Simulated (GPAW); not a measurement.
# Dielectric function and optical constants of BaZrO3

Aim: the dielectric function of BaZrO3, and the optical constants that follow from it.

Method: DFT, PBE, plane-wave PAW (GPAW data sets), scalar-relativistic, RPA, optical limit, in GPAW 26.7.0.

Report form: the programs' logs are mostly left out.

## (1) The starting structure

It takes space group Pm-3m (No. 221, cubic). Conventional cell: a = 4.191 Å, b = 4.191 Å, c = 4.191 Å, α = 90.00°, β = 90.00°, γ = 90.00°. Nearest to Ba lie 12 O at 2.96 Å. Nearest to Zr lie 6 O at 2.10 Å. Nearest to O lie 2 Zr at 2.10 Å and 4 Ba at 2.96 Å. Farther neighbours and most contacts between anions are not listed.

## (2) Ground state

The self-consistent density comes first; it also tells whether there is a gap, which decides the occupations and the need for a Drude term.

This step: DFT, PBE, plane-wave PAW (GPAW data sets), scalar-relativistic, ground state (GPAW 26.7.0).

gs.py

```python
from ase import Atoms
from ase.dft.bandgap import bandgap
from gpaw import GPAW, PW, FermiDirac

atoms = Atoms(['Ba', 'Zr', 'O', 'O', 'O'],
              cell=[[4.191340000000, 0.000000000000, 0.000000000000],
                    [0.000000000000, 4.191340000000, 0.000000000000],
                    [0.000000000000, 0.000000000000, 4.191340000000]],
              scaled_positions=[[0.000000000000, 0.000000000000, 0.000000000000],
                                [0.500000000000, 0.500000000000, 0.500000000000],
                                [0.500000000000, 0.500000000000, 0.000000000000],
                                [0.500000000000, 0.000000000000, 0.500000000000],
                                [0.000000000000, 0.500000000000, 0.500000000000]],
              pbc=[True, True, True])
atoms.calc = GPAW(mode=PW(500), xc='PBE', kpts={'size': (5, 5, 5), 'gamma': True},
                  occupations=FermiDirac(0.05), maxiter=150, txt='gs.txt')
print('energy (eV)', atoms.get_potential_energy())
print('Fermi level (eV)', atoms.calc.get_fermi_level())
print('valence electrons', atoms.calc.get_number_of_electrons())
print('gap (eV)', bandgap(atoms.calc, output=None)[0])
print('direct gap (eV)', bandgap(atoms.calc, direct=True, output=None)[0])
atoms.calc.write('gs.gpw')
```

Run with:

```bash
OMP_NUM_THREADS=1 python gs.py
```

Run time: 12 s. Hardware: 1 thread of Arm Neoverse V1, shared host; peak memory 0.16 GiB.

Numbers from this step:

```
energy                 : -40.08 eV
Fermi energy           : 8.201 eV
gap on the k-mesh      : 3.306 eV
direct gap on the mesh : 3.404 eV
electrons              : 40
```

There is a gap, 3.31 eV on this mesh (points off the mesh can give less), so no carriers' term is needed.

## (3) Bands for the response

At the fixed density, many empty bands are solved on the mesh of the response, since the spectrum sums over them.

This step: DFT, PBE, plane-wave PAW (GPAW data sets), scalar-relativistic, bands at fixed density (GPAW 26.7.0).

nscf.py

```python
from ase.dft.bandgap import bandgap
from gpaw import GPAW, FermiDirac

calc = GPAW('gs.gpw').fixed_density(kpts={'size': (8, 8, 8), 'gamma': True}, nbands=52, convergence={'bands': 46},
                                    occupations=FermiDirac(0.001), txt='nscf.txt')
print('gap (eV)', bandgap(calc, output=None)[0])
print('direct gap (eV)', bandgap(calc, direct=True, output=None)[0])
print('top band over the Fermi level (eV)', min(calc.get_eigenvalues(kpt=k)[45] for k in range(len(calc.get_ibz_k_points()))) - calc.get_fermi_level())
calc.write('full.gpw', mode='all')
```

Run with:

```bash
OMP_NUM_THREADS=1 python nscf.py
```

Elapsed: 78 s, on 1 thread; peak memory 0.24 GiB.

This step gave:

| Quantity | Value |
| --- | --- |
| gap on the k-mesh | 3.199 eV |

## (4) Dielectric function, RPA

Transitions between filled and empty bands, summed over the zone, give the optical response, so mesh, band count and broadening shape it.

The induced potential is part of this response.

This step: DFT, PBE, plane-wave PAW (GPAW data sets), scalar-relativistic, RPA, optical limit (GPAW 26.7.0).

df.py

```python
from gpaw.response.df import DielectricFunction

df = DielectricFunction('full.gpw', frequencies={'type': 'nonlinear', 'domega0': 0.03, 'omega2': 8},
                        ecut=60,
                        eta=0.1,
                        nbands=46,
                        txt='df.txt')
for direction in ['x']:
    df.get_dielectric_function(xc='RPA', direction=direction, filename=f'df_{direction}.csv')
```

Run with:

```bash
OMP_NUM_THREADS=1 python df.py
```

The job ended after 17 s (1 thread; peak memory 0.45 GiB).

This step gave:

* electronic dielectric constant ε∞, mean over x, y and z (by symmetry where fewer were run): 4.531
* main peak of Im epsilon, first axis: 6.318 eV
* centre of weight of the strongest loss peak in the window: 12.88 eV

Some rows of df_x.csv (energy; Re and Im without local fields; Re and Im with them):

```text
0.000000, 4.775908, 0.000000, 4.531171, 0.000000
0.555532, 4.797959, 0.008023, 4.551820, 0.007510
1.143969, 4.872342, 0.017581, 4.621410, 0.016437
1.768324, 5.020656, 0.030762, 4.759891, 0.028680
2.431988, 5.291060, 0.053179, 5.011304, 0.049292
3.138794, 5.833689, 0.118230, 5.510963, 0.108012
3.893091, 6.870686, 0.641568, 6.452391, 0.561837
4.699832, 7.273206, 3.832073, 7.037969, 3.380559
5.564682, 6.298085, 4.814783, 6.356807, 4.336608
6.494155, 1.399921, 5.556186, 1.517090, 6.440459
7.495775, 5.078231, 3.811621, 4.471929, 3.621735
8.578281, 2.302532, 4.138904, 1.981221, 3.781615
9.751884, 0.272661, 5.188149, 0.309051, 5.026282
11.028587, -1.012523, 1.907468, -1.274314, 1.933284
12.422601, 0.166846, 1.097518, -0.179660, 1.126541
13.950874, 1.340373, 1.531331, 0.668686, 1.387957
15.633783, 2.021375, 1.833058, 1.110581, 1.127481
17.496047, 1.276577, 3.087858, 0.729971, 1.597273
19.567954, -1.575438, 1.999226, 1.165120, 1.324543
```

Values under the direct gap are tails of Lorentzian lines. Table of Im ε, E ∥ x by photon energy; read off at these points:

photon energy (eV), Im ε, E ∥ x and a bar:
```
     0.00       0.00 
     0.50       0.01 
     1.00       0.01 
     1.50       0.02 
     2.00       0.03 
     2.50       0.05 
     3.00       0.09 
     3.50       0.31 #
     4.00       0.74 ###
     4.50       1.76 ######
     4.75       3.37 ############
     5.00       2.47 #########
     5.50       4.64 #################
     6.00       5.73 #####################
     6.33       8.36 ##############################
     6.50       6.36 #######################
     7.00       3.58 #############
     7.50       3.66 #############
     7.85       6.65 ########################
     8.00       5.75 #####################
     8.50       3.84 ##############
     9.00       4.95 ##################
     9.50       5.90 #####################
    10.00       4.98 ##################
    10.50       3.85 ##############
    11.00       1.99 #######
    11.50       1.51 #####
    12.00       1.25 ####
    12.50       0.96 ###
    13.00       0.95 ###
    13.50       1.44 #####
    14.00       1.36 #####
    14.50       1.04 ####
    15.00       0.97 ###
    15.50       1.05 ####
    16.00       1.20 ####
    16.50       1.33 #####
    17.00       1.47 #####
    17.50       1.59 ######
    18.00       1.26 #####
    18.50       1.50 #####
    19.00       1.10 ####
    19.50       1.29 #####
    20.00       1.43 #####
    20.50       1.69 ######
```

Table of Re ε, E ∥ x by photon energy:

| photon energy (eV) | Re ε, E ∥ x |
| --- | --- |
| 0.0 | 4.53 |
| 0.5 | 4.55 |
| 1.0 | 4.60 |
| 1.5 | 4.69 |
| 2.0 | 4.83 |
| 2.5 | 5.05 |
| 3.0 | 5.38 |
| 3.5 | 5.90 |
| 4.0 | 6.62 |
| 4.5 | 7.21 |
| 5.0 | 6.10 |
| 5.5 | 6.64 |
| 6.0 | 6.60 |
| 6.5 | 1.52 |
| 7.0 | 1.86 |
| 7.5 | 4.50 |
| 8.0 | 1.72 |
| 8.5 | 1.67 |
| 9.0 | 2.19 |
| 9.5 | 0.592 |
| 10.0 | -0.216 |
| 10.5 | -2.08 |
| 11.0 | -1.33 |
| 11.5 | -0.731 |
| 12.0 | -0.195 |
| 12.5 | -0.0659 |
| 13.0 | 0.694 |
| 13.5 | 0.647 |
| 14.0 | 0.635 |
| 14.5 | 0.569 |
| 15.0 | 0.715 |
| 15.5 | 1.11 |
| 16.0 | 1.01 |
| 16.5 | 1.15 |
| 17.0 | 1.14 |
| 17.5 | 0.729 |
| 18.0 | 0.901 |
| 18.5 | 0.827 |
| 19.0 | 0.980 |
| 19.5 | 1.13 |
| 20.0 | 1.25 |
| 20.5 | 1.30 |

The Im ε, E ∥ x has structure finer than the step of the table below, so its rows give means over 0.5 eV, whole bins alone (the curve runs from 0 to 21.0 eV). Peaks (eV: height): without local fields 4.70: 3.83, 6.28: 8.21, 7.85: 6.89, 9.48: 6.24, 19.09: 3.52; with local fields 4.75: 3.38, 6.33: 8.37, 7.85: 6.67, 9.48: 5.96.

Values under the direct gap are tails of Lorentzian lines. Table of Im ε, E ∥ x by photon energy; means over each step:

| photon energy (eV) | without local fields | with local fields |
| --- | --- | --- |
| 0.5 | 0.00722 | 0.00676 |
| 1.0 | 0.0151 | 0.0142 |
| 1.5 | 0.0247 | 0.0230 |
| 2.0 | 0.0374 | 0.0348 |
| 2.5 | 0.0572 | 0.0529 |
| 3.0 | 0.100 | 0.0919 |
| 3.5 | 0.320 | 0.288 |
| 4.0 | 0.883 | 0.770 |
| 4.5 | 2.46 | 2.14 |
| 5.0 | 2.98 | 2.68 |
| 5.5 | 4.76 | 4.18 |
| 6.0 | 6.23 | 5.89 |
| 6.5 | 5.87 | 6.56 |
| 7.0 | 3.38 | 3.73 |
| 7.5 | 4.30 | 4.12 |
| 8.0 | 6.01 | 5.80 |
| 8.5 | 4.32 | 4.00 |
| 9.0 | 5.39 | 5.00 |
| 9.5 | 5.77 | 5.49 |
| 10.0 | 5.23 | 5.12 |
| 10.5 | 3.55 | 3.67 |
| 11.0 | 1.99 | 2.04 |
| 11.5 | 1.47 | 1.48 |
| 12.0 | 1.23 | 1.24 |
| 12.5 | 1.02 | 1.03 |
| 13.0 | 0.997 | 0.961 |
| 13.5 | 1.31 | 1.29 |
| 14.0 | 1.47 | 1.32 |
| 14.5 | 1.26 | 1.10 |
| 15.0 | 1.31 | 0.994 |
| 15.5 | 1.63 | 1.05 |
| 16.0 | 2.08 | 1.20 |
| 16.5 | 2.47 | 1.31 |
| 17.0 | 2.98 | 1.48 |
| 17.5 | 3.18 | 1.54 |
| 18.0 | 3.36 | 1.29 |
| 18.5 | 3.39 | 1.38 |
| 19.0 | 3.36 | 1.13 |
| 19.5 | 2.30 | 1.30 |
| 20.0 | 1.46 | 1.45 |
| 20.5 | 1.23 | 1.75 |

Table of reflectivity at normal incidence, E ∥ x by photon energy; read off at these points:

| photon energy (eV) | reflectivity at normal incidence, E ∥ x (%) |
| --- | --- |
| 0.00 | 13.0 |
| 0.50 | 13.1 |
| 1.00 | 13.2 |
| 1.50 | 13.6 |
| 2.00 | 14.0 |
| 2.50 | 14.7 |
| 3.00 | 15.8 |
| 3.50 | 17.4 |
| 4.00 | 19.6 |
| 4.50 | 21.8 |
| 4.65 | 23.8 |
| 5.00 | 20.2 |
| 5.50 | 25.3 |
| 6.00 | 27.5 |
| 6.33 | 33.4 |
| 6.50 | 30.5 |
| 7.00 | 18.9 |
| 7.50 | 19.9 |
| 7.85 | 29.5 |
| 8.00 | 28.1 |
| 8.50 | 20.5 |
| 9.00 | 24.4 |
| 9.50 | 31.5 |
| 10.00 | 31.9 |
| 10.50 | 43.1 |
| 10.59 | 45.1 |
| 11.00 | 40.0 |
| 11.50 | 32.1 |
| 12.00 | 21.5 |
| 12.42 | 21.3 |
| 12.50 | 18.9 |
| 13.00 | 5.90 |
| 13.50 | 10.0 |
| 14.00 | 9.55 |
| 14.50 | 7.70 |
| 15.00 | 5.92 |
| 15.50 | 4.81 |
| 16.00 | 6.14 |
| 16.50 | 6.74 |
| 17.00 | 7.70 |
| 17.50 | 10.5 |
| 18.00 | 7.06 |
| 18.50 | 9.21 |
| 19.00 | 5.52 |
| 19.50 | 6.46 |
| 20.00 | 7.20 |
| 20.50 | 8.93 |

The loss function −Im 1/ε at q → 0, E ∥ x has structure finer than the step of the table below, so its rows give means over 0.5 eV, whole bins alone (the curve runs from 0 to 21.0 eV). Peaks (eV: height): 12.67: 1.16, 14.49: 0.744, 18.74: 0.647.

Values under the direct gap are tails of Lorentzian lines. The loss function −Im 1/ε at q → 0, E ∥ x by energy loss; means over each step:

| energy loss (eV) | loss function −Im 1/ε at q → 0, E ∥ x |
| --- | --- |
| 0.5 | 3.3e-4 |
| 1.0 | 6.7e-4 |
| 1.5 | 0.00104 |
| 2.0 | 0.00149 |
| 2.5 | 0.00207 |
| 3.0 | 0.00314 |
| 3.5 | 0.00809 |
| 4.0 | 0.0170 |
| 4.5 | 0.0371 |
| 5.0 | 0.0557 |
| 5.5 | 0.0633 |
| 6.0 | 0.0780 |
| 6.5 | 0.139 |
| 7.0 | 0.198 |
| 7.5 | 0.120 |
| 8.0 | 0.156 |
| 8.5 | 0.208 |
| 9.0 | 0.166 |
| 9.5 | 0.178 |
| 10.0 | 0.192 |
| 10.5 | 0.216 |
| 11.0 | 0.350 |
| 11.5 | 0.564 |
| 12.0 | 0.784 |
| 12.5 | 0.968 |
| 13.0 | 0.744 |
| 13.5 | 0.598 |
| 14.0 | 0.607 |
| 14.5 | 0.689 |
| 15.0 | 0.622 |
| 15.5 | 0.466 |
| 16.0 | 0.463 |
| 16.5 | 0.430 |
| 17.0 | 0.428 |
| 17.5 | 0.514 |
| 18.0 | 0.533 |
| 18.5 | 0.541 |
| 19.0 | 0.521 |
| 19.5 | 0.440 |
| 20.0 | 0.401 |
| 20.5 | 0.364 |

From ε follow the optical constants at some laser and lamp lines:

| wavelength (nm) | n | k | R (%) | 1/α |
| --- | --- | --- | --- | --- |
| 1550 | 2.14 | 0.003 | 13.2 | 48 µm |
| 1064 | 2.15 | 0.004 | 13.3 | 22 µm |
| 800 | 2.17 | 0.006 | 13.6 | 12 µm |
| 532 | 2.23 | 0.010 | 14.5 | 4.2 µm |
| 405 | 2.33 | 0.020 | 16.0 | 1.6 µm |
| 365 | 2.41 | 0.048 | 17.1 | 603 nm |
| 193 | 2.22 | 1.683 | 32.7 | 9.1 nm |

Below the direct gap, k and the depth come from the tails of the Lorentzian lines, not from transitions.

Rows near the edge hang on the gap, which this functional as a rule makes too small, and phonon-assisted absorption is left out.

## (5) Outcome

```yaml
electronic_dielectric_constant_eps_infinity_mean_over_x_y_and_z_by_symmetry_where_fewer_were_run_rpa: 4.53
main_peak_of_im_epsilon_first_axis: 6.32 eV
centre_of_weight_of_the_strongest_loss_peak_in_the_window_first_axis: 12.9 eV
```

In words: At this level (PBE, RPA) BaZrO3 has ε∞ = 4.53 and n = 2.14 at 1550 nm, and Im ε peaks at 6.3 eV. On the mesh the gap is 3.20 eV and the least direct gap 3.40 eV, so on this mesh the band edges lie at different points. Local fields change the static value along x from 4.78 to 4.53 (-5 %). Distinct maxima of Im ε, read by a parabola through the highest points, lie at 6.32 eV (8.4), 7.83 eV (6.7), 9.48 eV (6.0) and 10.14 eV (5.4). Excitons and phonon-assisted transitions are missing; PBE gaps are as a rule too small, which pulls the onset down and ε∞ up. Spin-orbit coupling is left out although heavy atoms are present. The sum runs over mesh points, so small or evenly spaced maxima can still be ripples of the mesh. The curves end at 21 eV, about where the summed bands run out. In this version of GPAW the matrix elements of the optical limit are incomplete, which can lower ε − 1 by up to a tenth where first-row anions or d states rule, and shift it by more in d metals.

[Machine, clock and banner lines and Python warnings are left out of the logs.]

[Logs are printed without paths, hosts, clocks, repeated set-up lines and the standing remarks that a program may print on its own settings, such as how far it seeks lower states.]

[Hosts, paths, dates, database ids (printed as entryN), source tags and the programs' standing remarks are cut or masked in the printed files.]
